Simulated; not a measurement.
# SiC (Moissanite 3C) under uniaxial strain along [110]

How do the gap, the valleys and the masses of SiC (Moissanite 3C) change under stress along [110]? The cell was relaxed beforehand at this level; its volume lies 0.1 % under that of the starting entry.

Program: an electronic-structure code. Level of theory: DFT r2SCAN, scalar-relativistic, plane waves, PAW; PAW set soft_1. Results are calculated unless marked as measured.

**1. The structure**

Symmetry: F-43m, No. 216, cubic system. Conventional cell: a = 4.357 Å, b = 4.357 Å, c = 4.357 Å, α = 90.00°, β = 90.00°, γ = 90.00°. Si has 4 C at 1.89 Å nearest. C has 4 Si at 1.89 Å nearest. Farther neighbours are not listed.

Coordinates:

```cif
data_structure
_symmetry_space_group_name_H-M 'P 1'
_symmetry_Int_Tables_number 1
_cell_length_a 3.0806
_cell_length_b 3.0806
_cell_length_c 3.0806
_cell_angle_alpha 60.000
_cell_angle_beta 60.000
_cell_angle_gamma 60.000
_cell_volume 20.67
loop_
_atom_site_label
_atom_site_type_symbol
_atom_site_fract_x
_atom_site_fract_y
_atom_site_fract_z
_atom_site_occupancy
Si1 Si 0.00000 0.00000 0.00000 1
C2 C 0.75000 0.75000 0.75000 1
```

**2. Tighter thresholds**

The runs that follow take small differences, which need a base closer to rest than an ordinary relaxation gives.

Input file input.yaml:

```yaml
crystal:
  lattice:
    - [0.0, 2.1783313211, 2.1783313211]
    - [2.1783313211, 0.0, 2.1783313211]
    - [2.1783313211, 2.1783313211, 0.0]
  atoms:
    - { symbol: Si, position: [0.0, 0.0, 0.0] }
    - { symbol: C, position: [0.75, 0.75, 0.75] }
kpoints:
  mp_grid: { grid: [8, 8, 8] }
hamiltonian:
  xc: r2scan
  pseudopotentials: { kind: paw, paw: { folder: soft_1 } }
scf:
  occupations: { method: fixed }
output:
  forces: true
  stress: true
  eigenvalues: true
relax:
  adjacent_minimum: "off"
  f_tol: 0.001
  max_steps: 60
  cell: { stress_tol: 0.01 }
```

On the command line:

```sh
> dft run input.yaml --threads 4 --pin off --max-ram 9216MiB --backend cpu --events-out ev --progress --plain --runs-dir out
```

Numbers of over 12 decimals in the logs are rounded to 6 here.

Log:

```text
Engine: dft, x86_64-unknown-linux-gnu
Pseudopotentials: kind: paw
Pseudopotential: Si, paw, valence charge 4, recommended cutoff 500 eV (meta_gga), soft_1/Si.paw
Pseudopotential: C, paw, valence charge 4, recommended cutoff 500 eV (meta_gga), soft_1/C.paw
Functional definition: r2SCAN
  parameter k0 = 0.174
  parameter k1 = 0.065
  parameter a1 = 4.9479
[...]
--- Relaxed structure (1 steps of the walk, 1 accepted, 1 SCFs on fresh bases) ---
  F+E_penalty+E_count = -891.32933789 eV   max|allowed force component| = 3.423e-16 eV/Å   (the final SCF, on the basis selected at the relaxed cell)
  cell:  # Å, volume = 20.6729 Å³
    - [0.0, 2.1783313211, 2.1783313211]
    - [2.1783313211, 0.0, 2.1783313211]
    - [2.1783313211, 2.1783313211, 0.0]
  atoms:
    - { symbol: Si, position: [0.0, 0.0, 0.0] }
    - { symbol: C, position: [0.75, 0.75, 0.75] }
[key lines of the parts left out:]
SCF converged after 4 iterations
Free energy (F): -891.329338 eV
Fermi energy:    9.376792 eV
P = ⅓ Tr σ = -0.0030 GPa (-0.030 kbar)
```

Wall time 1.7 s (4 threads of Intel Xeon at 2.70GHz, shared host); peak memory 0.37 GiB; 4.8 s of CPU time.

Little changed from the start: no atom moved by 0.005 Å and no cell edge by 0.1 %.

This step gave:

| Property | Result |
| --- | --- |
| free energy | -891.3293 eV |
| pressure | -0.003011 GPa |
| energy per atom | -445.6647 eV |
| volume per atom | 10.34 Å³/atom |
| VBM k | 0, 0, 0 |
| CBM k | 0, -0.5, -0.5 |
| gap on the ground-state mesh | 1.711 eV |
| direct gap on the ground-state mesh | 5.051 eV |

**3. Cell, strain +0 %**

A self-consistent run at this geometry gives its density, potential and energy.

The unstrained member of the series.

input.yaml, the sections that differ from step 2:

```yaml
scf:
  occupations: { method: gaussian, width: 0.02 }
# crystal, kpoints, hamiltonian, output: as in step 2
# relax: removed
```

Log:

```text
[...]
Crystal: 2 atoms, lattice volume = 20.673 Å³
Basis set: ecut = 500 eV, 531 PW (Γ), exchange–correlation on 96×96×96 points (64 copies of the dense FFT grid, shifted against one another)
Bands: 8, of which v1, the nominal top of the filled ones, is band 4 counted from 1 (3 counted from 0)
Symmetry: 24 space group operations
[...]
k-points: 29 of 512 (time reversal used)
[...]
Free energy (F): -891.329338 eV
[...]
Internal energy: -891.329338 eV  (E = F + TS)
E sigma→0 (E₀):  -891.329338 eV
Fermi energy:    10.232056 eV
[...]
--- Stress (GPa, compression-positive) ---
       -0.003153       0.000000      -0.000000
        0.000000      -0.003153       0.000000
       -0.000000       0.000000      -0.003153
  P = ⅓ Tr σ = -0.0032 GPa (-0.032 kbar)
--- Band table (eV; the first three rows and the last of 29) ---
[...]
[key lines of the parts left out:]
SCF converged after 7 iterations
```

It took 1.2 s on 4 threads; peak memory 0.35 GiB; 3.2 s of CPU time.

The pressure is 0.00 GPa.

The run ends at a pressure of 0.00 GPa.

**4. Band edges, strain +0 %**

The curvature is taken from levels at small steps around each extremum, in 13 directions and at two step lengths.

input.yaml, the sections that differ from step 3:

```yaml
scf:
  occupations: { method: gaussian, width: 0.01 }
  n_extra_bands: 8
output:
  eigenvalues: true
  eigenstates:
    kpoints:
      - [0.0, -0.5, -0.5]
      - [0.0, -0.497226462, -0.497226462]
      - [0.002773538, -0.5, -0.497226462]
      - [0.002773538, -0.497226462, -0.5]
      - [0.001961187, -0.498038813, -0.496077626]
      - [-0.001961187, -0.498038813, -0.5]
      - [0.001961187, -0.496077626, -0.498038813]
      - [-0.001961187, -0.5, -0.498038813]
      [... 98 more points cut here ...]
checkpoint:
  read: start.run
  write: ck
  compress: false
  write_wavefunctions: false
  write_every: 100000
# crystal, kpoints, hamiltonian: as in step 3
```

Log:

```text
[...]
Crystal: 2 atoms, lattice volume = 20.673 Å³
Basis set: ecut = 500 eV, 531 PW (Γ), exchange–correlation on 96×96×96 points (64 copies of the dense FFT grid, shifted against one another)
Bands: 12, of which v1, the nominal top of the filled ones, is band 4 counted from 1 (3 counted from 0)
Symmetry: 24 space group operations
[...]
k-points: 29 of 512 (time reversal used)
[...]
Fermi energy:    10.232065 eV
[...]
--- Band table (eV; the first three rows and the last of 29) ---
  k-point 0: bands = [-6.8163, 9.3768, 9.3768, 9.3768, 16.1743, 17.2273, 17.2273, 17.2273, ... 4 higher]
  k-point 1: bands = [-6.5007, 7.8299, 9.1663, 9.1663, 16.4121, 17.5995, 17.5995, 17.8475, ... 4 higher]
  k-point 2: bands = [-5.5803, 4.9004, 8.7404, 8.7404, 15.9225, 17.8541, 17.8541, 19.5279, ... 4 higher]
  k-point 28: bands = [-1.5066, 2.1317, 4.1922, 4.5552, 15.0924, 19.4835, 19.6018, 19.8336, ... 4 higher]
[key lines of the parts left out:]
SCF converged after 2 iterations
Free energy (F): -891.329338 eV
```

Run time: 1.4 s. Hardware: 4 threads; peak memory 0.33 GiB.

Principal masses from central differences at 0.008 and 0.03 1/Å; none where several bands meet, where no mass tensor could be fitted or where the gap at the point is too small for a parabola. Band extrema:

```tsv
band	point	k1	k2	k3	valleys in the zone	degeneracy	E - E_VBM (eV)	direct gap there (eV)	m1 (m_e)	m2 (m_e)	m3 (m_e)	DOS mass of one valley (m_e)	conductivity mass (m_e)	non-parabolicity (1/eV)
conduction	X	0	-0.5	-0.5	3	1	1.71	5.051	0.226	0.226	0.641	0.32	0.288	-
valence	Γ	0	0	0	1	3	0	6.798	-	-	-	-	-	-
```

The gap is 1.710 eV. Spin–orbit coupling, left out, would remix the top valence bands.

**5. Cell, strain -0.5 %**

The strain along the axis is imposed. The two axes across it are adjusted in a few runs until their stresses vanish, with the ions relaxed where symmetry leaves them free; the last run is shown.

The cell differs from the one that the last finished run ended in (c 3.081 → 3.065 Å; other edges change by under 0.2 %).

input.yaml, the sections that differ from step 4:

```yaml
crystal:
  lattice:
    - [-0.0050997982, 2.1725394627, 2.1820654955]
    - [2.1725394627, -0.0050997982, 2.1820654955]
    - [2.1674396645, 2.1674396645, 0.0]
  atoms:
    - { symbol: Si, position: [0.0, 0.0, 0.0] }
    - { symbol: C, position: [0.75, 0.75, 0.75] }
scf:
  occupations: { method: gaussian, width: 0.02 }
output:
  forces: true
  stress: true
  eigenvalues: true
relax:
  adjacent_minimum: "off"
  f_tol: 0.001
  max_steps: 60
# kpoints, hamiltonian: as in step 4
# checkpoint: removed
```

Log:

```text
[...]
0.000000      -0.000000       0.000098
  P = ⅓ Tr σ = 0.8264 GPa (8.264 kbar)
--- Band table (eV; the first three rows and the last of 95) ---
[...]
--- Relaxed structure (4 steps of the walk, 4 accepted, 0 SCFs on fresh bases) ---
  F+E_penalty+E_count = -891.32854726 eV   max|allowed force component| = 1.135e-4 eV/Å
  atoms:
    - { symbol: Si, position: [0.000210868, 0.000210868, -0.000210868] }
    - { symbol: C, position: [0.749789, 0.749789, 0.750211] }
[key lines of the parts left out:]
SCF converged after 2 iterations
Free energy (F): -891.328547 eV
Fermi energy:    10.286375 eV
```

Wall time 8 s (4 threads); peak memory 0.41 GiB.

Hardly anything moved in the relaxation; the energy changed by under 0.2 meV an atom.

With a free strain of -0.03 % and +0.17 %, built into this cell, the stress on the free axes is gone.

**6. Band edges, strain -0.5 %**

Input file input.yaml:

```yaml
crystal:
  lattice:
    - [-0.0050997982, 2.1725394627, 2.1820654955]
    - [2.1725394627, -0.0050997982, 2.1820654955]
    - [2.1674396645, 2.1674396645, 0.0]
  atoms:
    - { symbol: Si, position: [0.0002108681, 0.0002108681, -0.0002108681] }
    - { symbol: C, position: [0.7497891319, 0.7497891319, 0.7502108681] }
kpoints:
  mp_grid: { grid: [8, 8, 8] }
hamiltonian:
  xc: r2scan
  pseudopotentials: { kind: paw, paw: { folder: soft_1 } }
scf:
  occupations: { method: gaussian, width: 0.01 }
  n_extra_bands: 8
output:
  eigenvalues: true
  eigenstates:
    kpoints:
      - [0.0, 0.5, 0.5]
      - [-6.493e-06, 0.502766163, 0.50275967]
      - [0.002766163, 0.499993507, 0.50275967]
      - [0.002778292, 0.502778292, 0.5]
      - [0.001951381, 0.501951381, 0.503902763]
      - [-0.001960564, 0.501960564, 0.5]
      - [0.001959958, 0.503920522, 0.501951381]
      - [-0.001969141, 0.499991424, 0.501951381]
      [... 204 more points cut here ...]
checkpoint:
  read: start.run
  write: ck
  compress: false
  write_wavefunctions: false
  write_every: 100000
```

Log:

```text
[...]
Crystal: 2 atoms, lattice volume = 20.598 Å³
Basis set: ecut = 500 eV, 531 PW (Γ), exchange–correlation on 96×96×96 points (64 copies of the dense FFT grid, shifted against one another)
Bands: 12, of which v1, the nominal top of the filled ones, is band 4 counted from 1 (3 counted from 0)
Symmetry: 4 space group operations
[...]
k-points: 95 of 512 (time reversal used)
[...]
Fermi energy:    10.286438 eV
[...]
--- Band table (eV; the first three rows and the last of 95) ---
  k-point 0: bands = [-6.7997, 9.4014, 9.4095, 9.4562, 16.2589, 17.2428, 17.3143, 17.3491, ... 4 higher]
  k-point 1: bands = [-6.4821, 7.8950, 9.2014, 9.2029, 16.4612, 17.6249, 17.6895, 17.9793, ... 4 higher]
  k-point 2: bands = [-5.5554, 4.9606, 8.7637, 8.7814, 15.9701, 17.9062, 17.9116, 19.6281, ... 4 higher]
  k-point 94: bands = [-1.7144, 1.3133, 6.0645, 6.1502, 11.1571, 14.3145, 24.5710, 24.5854, ... 4 higher]
[key lines of the parts left out:]
SCF converged after 2 iterations
Free energy (F): -891.328547 eV
```

The job ended after 3.3 s (4 threads; peak memory 0.37 GiB; 12 s of CPU time).

Principal masses from central differences at 0.008 and 0.03 1/Å; none where several bands meet, where no mass tensor could be fitted or where the gap at the point is too small for a parabola; further search points (duplicates, points on the flank of a listed extremum, points without a mass tensor) are left out. Band extrema:

```tsv
band	point	k1	k2	k3	valleys in the zone	degeneracy	E - E_VBM (eV)	direct gap there (eV)	m1 (m_e)	m2 (m_e)	m3 (m_e)	DOS mass of one valley (m_e)	conductivity mass (m_e)	non-parabolicity (1/eV)
conduction	X	0	0.5	0.5	2	1	1.66	5.055	0.225	0.227	0.638	0.319	0.288	-
conduction	X	0.5	0.5	0	1	1	1.701	5.007	0.219	0.231	0.645	0.319	0.287	-
valence	Γ	0	0	0	1	1	0	6.803	0.223	0.582	13.9	1.22	0.479	-
```

The gap is 1.660 eV, -50 meV against the first member of the series.

**7. Cell, strain +0.5 %**

The cell differs from the one that the last finished run ended in (c 3.065 → 3.096 Å, α 60.1 → 59.9°, β 60.1 → 59.9°; other edges change by under 0.2 %).

input.yaml, the sections that differ from step 6:

```yaml
crystal:
  lattice:
    - [0.0050997982, 2.1841231795, 2.1745971467]
    - [2.1841231795, 0.0050997982, 2.1745971467]
    - [2.1892229777, 2.1892229777, 0.0]
  atoms:
    - { symbol: Si, position: [0.0, 0.0, 0.0] }
    - { symbol: C, position: [0.75, 0.75, 0.75] }
scf:
  occupations: { method: gaussian, width: 0.02 }
output:
  forces: true
  stress: true
  eigenvalues: true
relax:
  adjacent_minimum: "off"
  f_tol: 0.001
  max_steps: 60
# kpoints, hamiltonian: as in step 6
# checkpoint: removed
```

Log:

```text
[...]
Crystal: 2 atoms, lattice volume = 20.747 Å³
Basis set: ecut = 500 eV, 531 PW (Γ), exchange–correlation on 96×96×96 points (64 copies of the dense FFT grid, shifted against one another)
Bands: 8, of which v1, the nominal top of the filled ones, is band 4 counted from 1 (3 counted from 0)
Symmetry: 4 space group operations
[...]
0.000000      -0.000000      -0.010764
  P = ⅓ Tr σ = -0.8131 GPa (-8.131 kbar)
--- Band table (eV; the first three rows and the last of 95) ---
[...]
--- Relaxed structure (4 steps of the walk, 4 accepted, 0 SCFs on fresh bases) ---
  F+E_penalty+E_count = -891.32855913 eV   max|allowed force component| = 1.110e-4 eV/Å
  atoms:
    - { symbol: Si, position: [-0.000204242, -0.000204242, 0.000204242] }
    - { symbol: C, position: [0.750204, 0.750204, 0.749796] }
[key lines of the parts left out:]
SCF converged after 2 iterations
Free energy (F): -891.328559 eV
Fermi energy:    10.184228 eV
```

Elapsed: 7.4 s, on 4 threads; peak memory 0.42 GiB; 24 s of CPU time.

No atom moved by 0.005 Å in the relaxation.

With a free strain of +0.03 % and -0.17 %, built into this cell, the stress on the free axes is gone.

**8. Band edges, strain +0.5 %**

Input file input.yaml:

```yaml
crystal:
  lattice:
    - [0.0050997982, 2.1841231795, 2.1745971467]
    - [2.1841231795, 0.0050997982, 2.1745971467]
    - [2.1892229777, 2.1892229777, 0.0]
  atoms:
    - { symbol: Si, position: [-0.0002042415, -0.0002042415, 0.0002042415] }
    - { symbol: C, position: [0.7502042415, 0.7502042415, 0.7497957585] }
kpoints:
  mp_grid: { grid: [8, 8, 8] }
hamiltonian:
  xc: r2scan
  pseudopotentials: { kind: paw, paw: { folder: soft_1 } }
scf:
  occupations: { method: gaussian, width: 0.01 }
  n_extra_bands: 8
output:
  eigenvalues: true
  eigenstates:
    kpoints:
      - [0.0, 0.5, 0.5]
      - [6.493e-06, 0.502780912, 0.502787405]
      - [0.002780912, 0.500006493, 0.502787405]
      - [0.002768783, 0.502768783, 0.5]
      - [0.001970993, 0.501970993, 0.503941986]
      - [-0.00196181, 0.50196181, 0.5]
      - [0.001962417, 0.503924227, 0.501970993]
      - [-0.001953234, 0.500008576, 0.501970993]
      [... 151 more points cut here ...]
checkpoint:
  read: start.run
  write: ck
  compress: false
  write_wavefunctions: false
  write_every: 100000
```

Log:

```text
[...]
Crystal: 2 atoms, lattice volume = 20.747 Å³
Basis set: ecut = 500 eV, 531 PW (Γ), exchange–correlation on 96×96×96 points (64 copies of the dense FFT grid, shifted against one another)
Bands: 12, of which v1, the nominal top of the filled ones, is band 4 counted from 1 (3 counted from 0)
Symmetry: 4 space group operations
[...]
k-points: 95 of 512 (time reversal used)
[...]
Fermi energy:    10.184228 eV
[...]
--- Band table (eV; the first three rows and the last of 95) ---
  k-point 0: bands = [-6.8326, 9.2998, 9.3439, 9.3521, 16.0788, 17.1082, 17.1532, 17.2121, ... 4 higher]
  k-point 1: bands = [-6.5191, 7.7657, 9.1309, 9.1311, 16.3585, 17.5060, 17.5742, 17.7270, ... 4 higher]
  k-point 2: bands = [-5.6048, 4.8415, 8.6994, 8.7176, 15.8745, 17.7941, 17.8026, 19.4303, ... 4 higher]
  k-point 94: bands = [-1.7354, 1.3209, 5.9238, 6.0074, 11.0163, 14.0906, 24.3651, 24.3809, ... 4 higher]
[key lines of the parts left out:]
SCF converged after 2 iterations
Free energy (F): -891.328559 eV
```

Wall time 3.5 s (4 threads); peak memory 0.37 GiB; 12 s of CPU time.

Principal masses from central differences at 0.008 and 0.03 1/Å; none where several bands meet, where no mass tensor could be fitted or where the gap at the point is too small for a parabola; none for the valence maximum, since another band lies close below it and the curvature changes within a few kT or between the two step lengths. Band extrema:

```tsv
band	point	k1	k2	k3	valleys in the zone	degeneracy	E - E_VBM (eV)	direct gap there (eV)	m1 (m_e)	m2 (m_e)	m3 (m_e)	DOS mass of one valley (m_e)	conductivity mass (m_e)	non-parabolicity (1/eV)
conduction	X	0	0.5	0.5	2	1	1.706	5.041	0.225	0.226	0.645	0.32	0.288	-
conduction	X	0.5	0.5	0	1	1	1.664	5.009	0.221	0.234	0.637	0.32	0.289	-
valence	Γ	0	0	0	1	1	0	6.727	-	-	-	-	-	-
```

The gap is 1.664 eV, -46 meV against the first member of the series.

**9. Cell, strain -1 %**

The cell differs from the one that the last finished run ended in (c 3.096 → 3.050 Å, α 59.9 → 60.3°, β 59.9 → 60.3°; other edges change by under 0.2 %).

input.yaml, the sections that differ from step 8:

```yaml
crystal:
  lattice:
    - [-0.0101995963, 2.1667476042, 2.1857996699]
    - [2.1667476042, -0.0101995963, 2.1857996699]
    - [2.1565480079, 2.1565480079, 0.0]
  atoms:
    - { symbol: Si, position: [0.0, 0.0, 0.0] }
    - { symbol: C, position: [0.75, 0.75, 0.75] }
scf:
  occupations: { method: gaussian, width: 0.02 }
output:
  forces: true
  stress: true
  eigenvalues: true
relax:
  adjacent_minimum: "off"
  f_tol: 0.001
  max_steps: 60
# kpoints, hamiltonian: as in step 8
# checkpoint: removed
```

Log:

```text
[...]
Crystal: 2 atoms, lattice volume = 20.523 Å³
Basis set: ecut = 500 eV, 531 PW (Γ), exchange–correlation on 96×96×96 points (64 copies of the dense FFT grid, shifted against one another)
Bands: 8, of which v1, the nominal top of the filled ones, is band 4 counted from 1 (3 counted from 0)
Symmetry: 4 space group operations
[...]
-0.000000      -0.000000      -0.001333
  P = ⅓ Tr σ = 1.6759 GPa (16.759 kbar)
--- Band table (eV; the first three rows and the last of 95) ---
[...]
--- Relaxed structure (4 steps of the walk, 4 accepted, 0 SCFs on fresh bases) ---
  F+E_penalty+E_count = -891.32612458 eV   max|allowed force component| = 1.917e-4 eV/Å
  atoms:
    - { symbol: Si, position: [0.000428636, 0.000428636, -0.000428636] }
    - { symbol: C, position: [0.749571, 0.749571, 0.750429] }
[key lines of the parts left out:]
SCF converged after 2 iterations
Free energy (F): -891.326125 eV
Fermi energy:    10.342313 eV
```

The job ended after 7 s (4 threads; peak memory 0.42 GiB; 23 s of CPU time).

No atom moved by 0.005 Å in the relaxation.

With a free strain of -0.06 % and +0.34 %, built into this cell, the stress on the free axes is gone.

(Part 1 of 3 ends here.)

[Launcher and loader lines and one remark on files are left out of these logs.]

[Logs are printed without paths, hosts, clocks, repeated set-up lines and the standing remarks that a program may print on its own settings, such as how far it seeks lower states.]

[Hosts, paths, dates, database ids (printed as entryN), source tags and the programs' standing remarks are cut or masked in the printed files.]
